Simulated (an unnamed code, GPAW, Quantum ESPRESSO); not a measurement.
## The (001) face of hcp Mg (6-atom slab): surface electronic structure

How far below the vacuum do the levels of the (001) face of hcp Mg (6-atom slab) lie, and where along the normal do they sit?

From the literature, measured:
- Work function, clean Mg(0001) work function: 3.84 eV (clean Mg surface, quoted literature value; literature value quoted for comparison; surface orientation of the measured sample not stated explicitly). Quoted in “O adsorption and incipient oxidation of the Mg(0001) surface”, 2003, arxiv:cond-mat/0307038.
- Relaxation, expansion of first interlayer distance relative to bulk spacing: 1.7 % (clean Mg(0001), quoted literature value; literature value quoted for comparison; temperature not stated). Quoted in “O adsorption and incipient oxidation of the Mg(0001) surface”, 2003, arxiv:cond-mat/0307038.

Program: unnamed code, Quantum ESPRESSO 7.5 and GPAW 26.7.0. Level of theory: DFT, PBE, plane-wave PAW, default files, scalar-relativistic, in the first sound run; inputs show where later runs differ. Results are calculated unless marked as measured.

## (1) Starting point

Symmetry: P6_3/mmc, No. 194, hexagonal system. Conventional cell: a = 3.209 Å, b = 3.209 Å, c = 5.210 Å, α = 90.00°, β = 90.00°, γ = 120.00°. Nearest to Mg lie 12 Mg at 3.20 to 3.21 Å.

## (2) The crystal that the slab is cut from

The crystal itself, as given and without relaxation, is the reference for what the surface changes.

File input.yaml:

```yaml
crystal:
  lattice:
    - [3.2093, 0.0, 0.0]
    - [-1.60465, 2.7793353284, 0.0]
    - [0.0, 0.0, 5.2103]
  atoms:
    - { symbol: Mg, position: [0.6666666667, 0.3333333333, 0.75] }
    - { symbol: Mg, position: [0.3333333333, 0.6666666667, 0.25] }
kpoints:
  mp_grid: { grid: [18, 18, 8] }
scf:
  occupations: { method: fermi_dirac, width: 0.05 }
  n_extra_bands: 12
hamiltonian:
  xc: pbe
  pseudopotentials: { kind: paw }
output:
  forces: true
  stress: true
  efg: { contact_densities: true }
  dos:
    projected: true
    de: 0.05
    e_range: [-30, 12]
    nscf_kmesh: { grid: [18, 18, 12] }
```

On the command line:

```
$ dft run input.yaml --threads 4 --pin off --max-ram 12288MiB --backend cpu --events-out ev --progress --plain --runs-dir out
```

Numbers of over 12 decimals in the logs are rounded to 6 here.

Output:

```text
scf.n_extra_bands = 12 over 10 filled bands (N_el = 20.0): the run solves 22 bands
Engine: dft, aarch64-unknown-linux-gnu
Pseudopotentials: kind: paw
Pseudopotential: Mg, paw, valence charge 10, recommended cutoff 420 eV (normal), Mg.paw
Functional definition: PBE
  parameter kappa = 0.804
  parameter beta = 0.066725
  exchange = pbe_x(kappa = kappa, mu = beta*pi^2/3)
  correlation = pbe_c(beta = beta)
Crystal: 2 atoms, lattice volume = 46.474 Å³
Basis set: ecut = 420 eV, 941 PW (Γ), exchange–correlation on 48×48×72 points (8 copies of the dense FFT grid, shifted against one another)
Bands: 22, of which v1, the nominal top of the filled ones, is band 10 counted from 1 (9 counted from 0)
Symmetry: 24 space group operations
Space group: P63/mmc (ITA 194), of the structure as read, at distance tolerance 3.6e-5 Å
k-points: 185 of 2592
Non-local potential: Mg, projectors of the file, l = 0: 3, l = 1: 2, l = 2: 1
PAW form: soft (Blöchl's): semilocal exchange-correlation on the pseudo side does not see the compensation charge
PAW one-centre angular grid: Mg, 110 points (default); XC on 64 Gauss nodes
Initial density: superposition of atomic densities (neutral atoms: chi_scale 0, normalization atom), corrected by the library's trained network
Initial wavefunctions: pseudopotential atomic-orbital guess
Functional: x = pbe(κ = 0.804, μ = 0.219515), c = pbe(β = 0.066725)
SCF iter   1: F=—  HF=-3847.608116 eV  |F-HF|=—  |Δ(HF+E_count)|=         —  Δρ=8.66e-4  dr2=4.21e-4  ethr=1.77e-3  ⟨swp⟩=5.4  Hψ=18693  notcnv=0  defer=587
preconditioner: auto → none  [metal: Δε(μ)=0.007 eV  Ē_g=12.553 eV  σ=0.050 eV  W_gap=0.04  n_scr=8 (ndim 8)  ℏωp=10.9 eV  f_vac=0.000  D(μ)=0.94/eV (n_scr^D=2)  sad-step TF]
SCF iter   2: F=—  HF=-3847.608081 eV  |F-HF|=—  |Δ(HF+E_count)|=   3.51e-5  Δρ=6.01e-4  dr2=2.04e-4  ethr=2.10e-6  ⟨swp⟩=2.1  Hψ=6987  notcnv=0  defer=658
SCF iter   3: F=—  HF=-3847.608097 eV  |F-HF|=—  |Δ(HF+E_count)|=   1.62e-5  Δρ=2.52e-4  dr2=1.78e-5  ethr=1.02e-6  ⟨swp⟩=2.0  Hψ=4817  notcnv=0  defer=658
SCF iter   4: F=—  HF=-3847.608109 eV  |F-HF|=—  |Δ(HF+E_count)|=   1.17e-5  Δρ=9.87e-5  dr2=2.28e-6  ethr=8.90e-8  ⟨swp⟩=2.8  Hψ=5571  notcnv=0  defer=658
iter 5 did not close the SCF: its close was put off for the readings that it lacked (scf_convergence_deferred on its scf_iter line)
SCF iter   5: F=-3847.608107 eV  HF=-3847.608107 eV  |F-HF|=1.87e-8  |Δ(HF+E_count)|=   1.65e-6  Δρ=8.64e-6  dr2=2.86e-8  ethr=1.14e-8  ⟨swp⟩=2.0  Hψ=5013  notcnv=0  defer=658
SCF iter   6: F=-3847.608107 eV  HF=-3847.608107 eV  |F-HF|=2.64e-9  |Δ(HF+E_count)|=   2.28e-8  Δρ=2.93e-6  dr2=1.96e-9  ethr=1.43e-10  ⟨swp⟩=6.3  Hψ=15755  notcnv=0
SCF 1 converged in 6 iterations: F = -3847.608107 eV  dr2 = 1.96e-9
  greatest PAW one-centre occupation: 1.000 electrons in one spin orbital (limit 2), on the Mg atom at site 1 (counted from 0), in its partial waves of l = 0
NSCF: frozen V_eff on 259 k-points
SCF converged after 6 iterations
Free energy (F): -3847.608107 eV
Harris-Foulkes:  -3847.608107 eV  (|F-HF|=2.64e-9)
Internal energy: -3847.600634 eV  (E = F + TS)
E sigma→0 (E₀):  -3847.604371 eV
Entropy (-TS):   -0.007473 eV (-3.736 meV/atom)
Fermi energy:    5.556338 eV
--- Per-component energies (eV) ---
  E_band       = -717.125375
  E_kinetic    = 149.496708
  E_local      = -3250.346411  (includes V_loc(G=0)·N_el)
  E_nonlocal   = 191.366041
  E_hartree    = 1161.103841
  E_xc         = -56.721858
  E_vxc        = -73.167457  (∫ρ·V_xc dr)
  E_paw        = -585.107126  (= ΣΔE_a)
  E_vpaw       = -56.679449  (= ΣTr[D̂ρ^β])
  E_aug_tail   = -0.000008  (compensation charges beyond the density's cutoff)
  E_ewald      = -1457.391822
  E_smearing   = -0.007473  (= −TS)
  E_closure    = -0.000000  (closes the sum)
  Σ components = -3847.608107   (vs F -3847.608107, Δ=0.00e0)
--- Forces (eV/Å), atoms counted from 1 ---
  atom   1  Mg     0.00000000    -0.00000000     0.00000000
  atom   2  Mg     0.00000000     0.00000000     0.00000000
  max |Σ_I F_I| component: 4.63e-18 eV/Å
--- Stress (GPa, compression-positive) ---
       -0.288346       0.000000       0.000000
        0.000000      -0.288346       0.000000
        0.000000       0.000000      -0.782116
  P = ⅓ Tr σ = -0.4529 GPa (-4.529 kbar)
--- PAW observables at the nuclei: V_zz in 10²¹ V/m², potentials from the cell's mean, atoms counted from 1 ---
  atom   1  Mg V_zz =    +0.088364   η = 0.0000   by run symmetry: allowed
            electrostatic potential = -1098.504152 V   contact ρ = 7800.741575 e/Å³
  atom   2  Mg V_zz =    +0.088364   η = 0.0000   by run symmetry: allowed
            electrostatic potential = -1098.504152 V   contact ρ = 7800.741575 e/Å³
--- Band table (eV; the first three rows and the last of 185) ---
  k-point 0: bands = [... 6 lower, -37.2040, -37.2040, -1.3274, 3.8946, 4.3101, 16.4100, 16.4100, 16.5079, ... 8 higher]
  k-point 1: bands = [... 6 lower, -37.2042, -37.2042, -1.2402, 2.8396, 5.5155, 16.3866, 16.4789, 16.4789, ... 8 higher]
  k-point 2: bands = [... 6 lower, -37.2047, -37.2047, -0.9792, 1.7557, 7.0503, 14.4892, 16.6781, 16.6781, ... 8 higher]
  k-point 184: bands = [... 6 lower, -37.2111, -37.2111, 5.7577, 5.7577, 6.2326, 6.2326, 7.0686, 7.0686, ... 8 higher]
```

It took 5.3 s on 4 threads of Arm Neoverse V1, shared host; peak memory 0.49 GiB.

Numbers from this step:

- free energy: -3847.6081 eV
- energy at zero smearing: -3847.6044 eV
- smearing term TS: 0.007473 eV
- Fermi energy: 5.556 eV
- symmetry operations: 24
- pressure: -0.4529 GPa
- zero of energy: Fermi level
- share of occupied states in no projected shell: 0.2749 of the occupied states in the window
- DOS at the Fermi level: 0.7778 states/eV/cell

* holds the states left over by the projection beside any projected weight of its own. Table of DOS by E, zero at the Fermi level; read off at these points; values in states/eV/cell:

| E (eV) | total | Mg 3s | Mg 3p* |
| --- | --- | --- | --- |
| -7.00 | 0 | 0 | 0 |
| -6.50 | 0.183 | 0.182 | 1.5e-4 |
| -6.00 | 0.290 | 0.289 | 7.1e-4 |
| -5.50 | 0.369 | 0.367 | 0.00215 |
| -5.00 | 0.436 | 0.431 | 0.00531 |
| -4.50 | 0.496 | 0.485 | 0.0116 |
| -4.00 | 0.551 | 0.528 | 0.0233 |
| -3.50 | 0.602 | 0.558 | 0.0436 |
| -3.00 | 0.651 | 0.574 | 0.0775 |
| -2.50 | 0.719 | 0.583 | 0.135 |
| -2.42 | 0.738 | 0.589 | 0.149 |
| -2.00 | 0.750 | 0.533 | 0.217 |
| -1.50 | 0.836 | 0.476 | 0.360 |
| -1.12 | 0.964 | 0.419 | 0.546 |
| -1.00 | 0.929 | 0.375 | 0.554 |
| -0.50 | 0.778 | 0.263 | 0.515 |
| 0.00 | 0.782 | 0.280 | 0.502 |
| 0.50 | 0.866 | 0.327 | 0.539 |
| 0.68 | 1.08 | 0.353 | 0.727 |
| 1.00 | 1.06 | 0.260 | 0.797 |
| 1.50 | 0.916 | 0.155 | 0.761 |
| 2.00 | 1.02 | 0.199 | 0.823 |
| 2.50 | 1.07 | 0.169 | 0.897 |
| 2.78 | 1.14 | 0.152 | 0.985 |
| 3.00 | 1.05 | 0.141 | 0.912 |
| 3.50 | 1.20 | 0.143 | 1.06 |
| 4.00 | 1.07 | 0.0776 | 0.990 |
| 4.50 | 1.14 | 0.0643 | 1.07 |
| 5.00 | 1.08 | 0.0554 | 1.03 |
| 5.50 | 1.20 | 0.0802 | 1.12 |
| 6.00 | 1.21 | 0.0749 | 1.13 |
| 6.50 | 1.29 | 0.0650 | 1.23 |
| 7.00 | 1.36 | 0.0488 | 1.31 |
| 7.50 | 1.30 | 0.0341 | 1.26 |
| 8.00 | 1.34 | 0.0262 | 1.31 |
| 8.50 | 1.37 | 0.0260 | 1.34 |
| 9.00 | 1.42 | 0.0266 | 1.40 |
| 9.50 | 1.43 | 0.0229 | 1.41 |
| 10.00 | 1.48 | 0.0165 | 1.47 |
| 10.50 | 1.42 | 0.0113 | 1.41 |
| 10.88 | 1.57 | 0.0112 | 1.56 |
| 11.00 | 1.51 | 0.00968 | 1.50 |
| 11.50 | 1.26 | 0.00847 | 1.25 |

This run's widths, added to any smearing of the DOS itself: Gaussian 0.6 eV, Lorentzian 0.2 eV plus 0.03 an eV of depth. Intensity against binding energy, zero at the Fermi level; values in % of the maximum within 13 eV:

| binding energy (eV) | 21.2 eV | 40.8 eV | 1486.7 eV | 5950 eV |
| --- | --- | --- | --- | --- |
| -1.0 | 2.60 | 3.08 | 2.51 | 2.45 |
| -0.5 | 6.72 | 8.60 | 6.39 | 6.14 |
| 0.0 | 29.2 | 39.6 | 27.4 | 26.0 |
| 0.5 | 54.4 | 72.9 | 51.2 | 48.7 |
| 1.0 | 72.5 | 90.2 | 69.5 | 67.1 |
| 1.5 | 85.8 | 96.8 | 83.8 | 82.2 |
| 2.0 | 94.5 | 98.7 | 93.7 | 93.0 |
| 2.5 | 99.8 | 99.6 | 99.7 | 99.5 |
| 3.0 | 99.0 | 96.0 | 99.3 | 99.5 |
| 3.5 | 95.5 | 91.1 | 96.1 | 96.5 |
| 4.0 | 89.8 | 84.8 | 90.5 | 91.0 |
| 4.5 | 82.1 | 77.0 | 82.8 | 83.4 |
| 5.0 | 72.7 | 67.9 | 73.4 | 73.8 |
| 5.5 | 61.4 | 57.2 | 62.0 | 62.4 |
| 6.0 | 47.5 | 44.2 | 47.9 | 48.3 |
| 6.5 | 29.3 | 27.3 | 29.6 | 29.8 |
| 7.0 | 11.2 | 10.5 | 11.3 | 11.4 |
| 7.5 | 4.06 | 3.82 | 4.09 | 4.11 |
| 8.0 | 2.29 | 2.17 | 2.30 | 2.31 |

Recipe: projected DOS times atomic cross section and asymmetry factor (linear light, 0° from the polarisation), occupied states only, Fermi edge at 300 K, a Lorentzian width of 0.2 eV growing by 0.03 eV per eV of binding energy, and a resolution of 0.6 eV. Curves are cut 10 eV under the photon energy, above any shell that the free atom's threshold puts out of reach, or at the lower edge of the window: 8.3 eV at 21.2 eV, 8.3 eV at 40.8 eV, 8.3 eV at 1486.7 eV and 8.3 eV at 5950 eV. Matrix elements of the solid and inelastic losses aren't modelled, nor non-dipole terms, which matter above 3 keV.

How the area divides among the shells (%):

| shell | 21.2 eV | 40.8 eV | 1486.7 eV | 5950 eV |
| --- | --- | --- | --- | --- |
| Mg 3s | 96.7 | 87.1 | 98.4 | 99.7 |
| Mg 3p* | 3.3 | 12.9 | 1.6 | 0.3 |

Cross sections used, in Mb an electron:

| shell | 21.2 eV | 40.8 eV | 1486.7 eV | 5950 eV |
| --- | --- | --- | --- | --- |
| Mg 3s | 0.12 | 0.085 | 1.8e-4 | 4.8e-6 |
| Mg 3p* | 0.039 | 0.047 | 1.3e-5 | 9.1e-8 |

At the Fermi level the DOS is 0.78 states/eV a cell.

## (3) Relaxation

System of this step: Mg. The cell holds 6 atoms: 6 Mg. Cell: a = 3.209 Å, b = 3.209 Å, c = 26.026 Å, α = 90.0°, β = 90.0°, γ = 120.0°. It derives from Mg. How the cell was made: stoichiometric; both faces alike. Regions: L1, 1 atom (1 Mg); L2, 1 atom (1 Mg); L3, 1 atom (1 Mg); rest, 3 atoms (3 Mg). Vacuum lies along c.

The cut or typed positions aren't at rest, and spectra shift with geometry, so the relaxation comes first. 2 atoms are held to stand for the bulk.

File input.yaml:

```yaml
crystal:
  lattice:
    - [3.2093, 0.0, 0.0]
    - [-1.60465, 2.7793353284, 0.0]
    - [0.0, 0.0, 26.02575]
  atoms:
    - { symbol: Mg, position: [0.333333333, 0.666666667, 0.750247351] }
    - { symbol: Mg, position: [0.666666667, 0.333333333, 0.650148411] }
    - { symbol: Mg, position: [0.333333333, 0.666666667, 0.55004947] }
    - { symbol: Mg, position: [0.666666667, 0.333333333, 0.44995053] }
    - { symbol: Mg, position: [0.333333333, 0.666666667, 0.349851589] }
    - { symbol: Mg, position: [0.666666667, 0.333333333, 0.249752649] }
kpoints:
  mp_grid: { grid: [12, 12, 1] }
scf:
  occupations: { method: fermi_dirac, width: 0.05 }
  n_extra_bands: 8
hamiltonian:
  xc: pbe
  pseudopotentials: { kind: paw }
output:
  forces: true
  write_potential: true
  volumetric_format: []
relax:
  f_tol: 0.03
  max_steps: 45
  constraints: [{ sites: [2, 3] }]
```

Output:

```text
[...]
Crystal: 6 atoms, lattice volume = 232.142 Å³
Basis set: ecut = 420 eV, 4635 PW (Γ), exchange–correlation on 48×48×360 points (8 copies of the dense FFT grid, shifted against one another)
Bands: 38, of which v1, the nominal top of the filled ones, is band 30 counted from 1 (29 counted from 0)
Symmetry: 12 space group operations
[...]
k-points: 19 of 144
[...]
SCF iter   1: F=—  HF=-11542.185480 eV  |F-HF|=—  |Δ(HF+E_count)|=         —  Δρ=7.93e-4  dr2=1.16e-2  ethr=1.77e-3  ⟨swp⟩=11.4  Hψ=3925  notcnv=0  defer=6
[...]
SCF iter   6: F=-11542.187737 eV  HF=-11542.187737 eV  |F-HF|=4.91e-8  |Δ(HF+E_count)|=   7.39e-8  Δρ=3.41e-6  dr2=1.08e-7  ethr=1.03e-9  ⟨swp⟩=7.9  Hψ=4540  notcnv=0
SCF 1 converged in 6 iterations: F = -11542.187737 eV  dr2 = 1.08e-7
[...]
relax step   1: F+E_penalty+E_count = -11542.18773715 eV  Δ(F+E_penalty+E_count) = +0.000e0 eV  max|allowed force component| = 6.892e-2 eV/Å  Δτ_max = 0.0000 Å  (6 SCF iters, dr2 threshold 2.25e-5 eV, accepted)
[...]
iter 1 solved again at ethr=1.49e-5 eV; its pass at ethr=3.10e-3 eV (dr2=8.96e-3 eV) is discarded
[...]
SCF iter   5: F=-11542.189800 eV  HF=-11542.189801 eV  |F-HF|=1.65e-8  |Δ(HF+E_count)|=   3.79e-8  Δρ=2.25e-6  dr2=4.42e-8  ethr=1.67e-10  ⟨swp⟩=9.9  Hψ=4502  notcnv=0
SCF 2 converged in 5 iterations: F = -11542.189800 eV  dr2 = 4.42e-8
relax step   2: F+E_penalty+E_count = -11542.18980049 eV  Δ(F+E_penalty+E_count) = -2.063e-3 eV  max|allowed force component| = 1.036e-2 eV/Å  Δτ_max = 0.0318 Å  (5 SCF iters, accepted)
NSCF: frozen V_eff on 19 k-points
the band table was solved once a step of the walk had ended and its energy, with any forces and stress, was formed, with the checks that follow a solve (3999 applications of the Hamiltonian). They found nothing against the state; the energy, forces and stress were not computed again (output.eigenvalues in the input reference)
WARN: The output density's exchange-correlation potential varies sharply where the density is thin. Do not read a vacuum level from v_tot or v_xc, or from such a field of the output density. On a cell that repeats whose density bears no net charge and no dipole along the vacuum's axis use v_es (v_loc + v_h of the components); under efield.dipole_correction with no amplitude use v_es + v_field, which holds any externa [...]
SCF converged after 5 iterations
Free energy (F): -11542.189800 eV
[...]
Internal energy: -11542.157640 eV  (E = F + TS)
E sigma→0 (E₀):  -11542.173720 eV
Entropy (-TS):   -0.032161 eV (-5.360 meV/atom)
Fermi energy:    1.891809 eV
[...]
--- Forces (eV/Å), atoms counted from 1 ---
  atom   1  Mg     0.00000000     0.00000000     0.00440646
  atom   2  Mg    -0.00000000    -0.00000000    -0.01035770
  atom   3  Mg    -0.00000000     0.00000000    -0.04309246
  atom   4  Mg     0.00000000    -0.00000000     0.04309246
  atom   5  Mg     0.00000000     0.00000000     0.01035770
  atom   6  Mg     0.00000000    -0.00000000    -0.00440646
  max |Σ_I F_I| component: 4.63e-18 eV/Å
--- Band table (eV; the first three rows and the last of 19) ---
  k-point 0: bands = [... 26 lower, -3.7859, -2.9275, -1.8051, -0.4582, 0.7438, 2.4400, 3.8791, 5.0764, ... 4 higher]
  k-point 1: bands = [... 26 lower, -3.6513, -2.7939, -1.6727, -0.3263, 0.8694, 2.5669, 4.0058, 5.2042, ... 4 higher]
  k-point 2: bands = [... 26 lower, -3.2489, -2.3945, -1.2767, 0.0674, 1.2463, 2.9434, 4.3795, 5.5810, ... 4 higher]
  k-point 18: bands = [... 26 lower, 1.4356, 1.7685, 1.7685, 1.7895, 2.3021, 2.3021, 2.3832, 3.1637, ... 4 higher]
--- Relaxed structure (2 steps of the walk, 2 accepted, 0 SCFs on fresh bases) ---
  F+E_penalty+E_count = -11542.18980049 eV   max|allowed force component| = 1.036e-2 eV/Å
  atoms:
    - { symbol: Mg, position: [0.333333, 0.666667, 0.749548] }
    - { symbol: Mg, position: [0.666667, 0.333333, 0.648925] }
    - { symbol: Mg, position: [0.333333, 0.666667, 0.55004947] }
    - { symbol: Mg, position: [0.666667, 0.333333, 0.449951] }
    - { symbol: Mg, position: [0.333333, 0.666667, 0.351075] }
    - { symbol: Mg, position: [0.666667, 0.333333, 0.250452] }
```

It took 3.8 s on 4 threads; peak memory 0.6 GiB.

Relaxation path:

| step | energy less that of the first step (eV) | largest force component (eV/Å) |
| --- | --- | --- |
| 1 | 0.0000 | 0.0689 |
| 2 | -0.0021 | 0.0104 |

The run keeps the 12 symmetry operations that it works with, so distortions that break them were not tested.

The atoms that moved most (Å):

| atom | dx | dy | dz | length |
| --- | --- | --- | --- | --- |
| Mg5 | 0.000 | 0.000 | 0.032 | 0.032 |
| Mg2 | 0.000 | 0.000 | -0.032 | 0.032 |
| Mg6 | 0.000 | 0.000 | 0.018 | 0.018 |
| Mg1 | 0.000 | 0.000 | -0.018 | 0.018 |

Final coordinates:

```cif
data_structure
_symmetry_space_group_name_H-M 'P 1'
_symmetry_Int_Tables_number 1
_cell_length_a 3.2093
_cell_length_b 3.2093
_cell_length_c 26.0257
_cell_angle_alpha 90.000
_cell_angle_beta 90.000
_cell_angle_gamma 120.000
_cell_volume 232.14
loop_
_atom_site_label
_atom_site_type_symbol
_atom_site_fract_x
_atom_site_fract_y
_atom_site_fract_z
_atom_site_occupancy
Mg1 Mg 0.33333 0.66667 0.74955 1
Mg2 Mg 0.66667 0.33333 0.64893 1
Mg3 Mg 0.33333 0.66667 0.55005 1
Mg4 Mg 0.66667 0.33333 0.44995 1
Mg5 Mg 0.33333 0.66667 0.35107 1
Mg6 Mg 0.66667 0.33333 0.25045 1
```

Numbers from this step:

```
free energy               : -11542.1898 eV
energy at zero smearing   : -11542.1737 eV
smearing term TS          : 0.03216 eV
Fermi energy              : 1.892 eV
symmetry operations       : 12
work function, upper face : 3.715 eV
work function, lower face : 3.715 eV
```

The relaxation ends 0.3 meV an atom lower, with a largest force component of 0.010 eV/Å on the free atoms.

(Part 1 of 9 ends here.)

[Logs are printed without paths, hosts, clocks, repeated set-up lines and the standing remarks that a program may print on its own settings, such as how far it seeks lower states.]

[Hosts, paths, dates, database ids (printed as entryN), source tags and the programs' standing remarks are cut or masked in the printed files.]

[Maps of the electrostatic potential energy from the unnamed code leave out the sawtooth potential of an applied field or a dipole correction, so their vacuum need not be flat; work functions include it.]
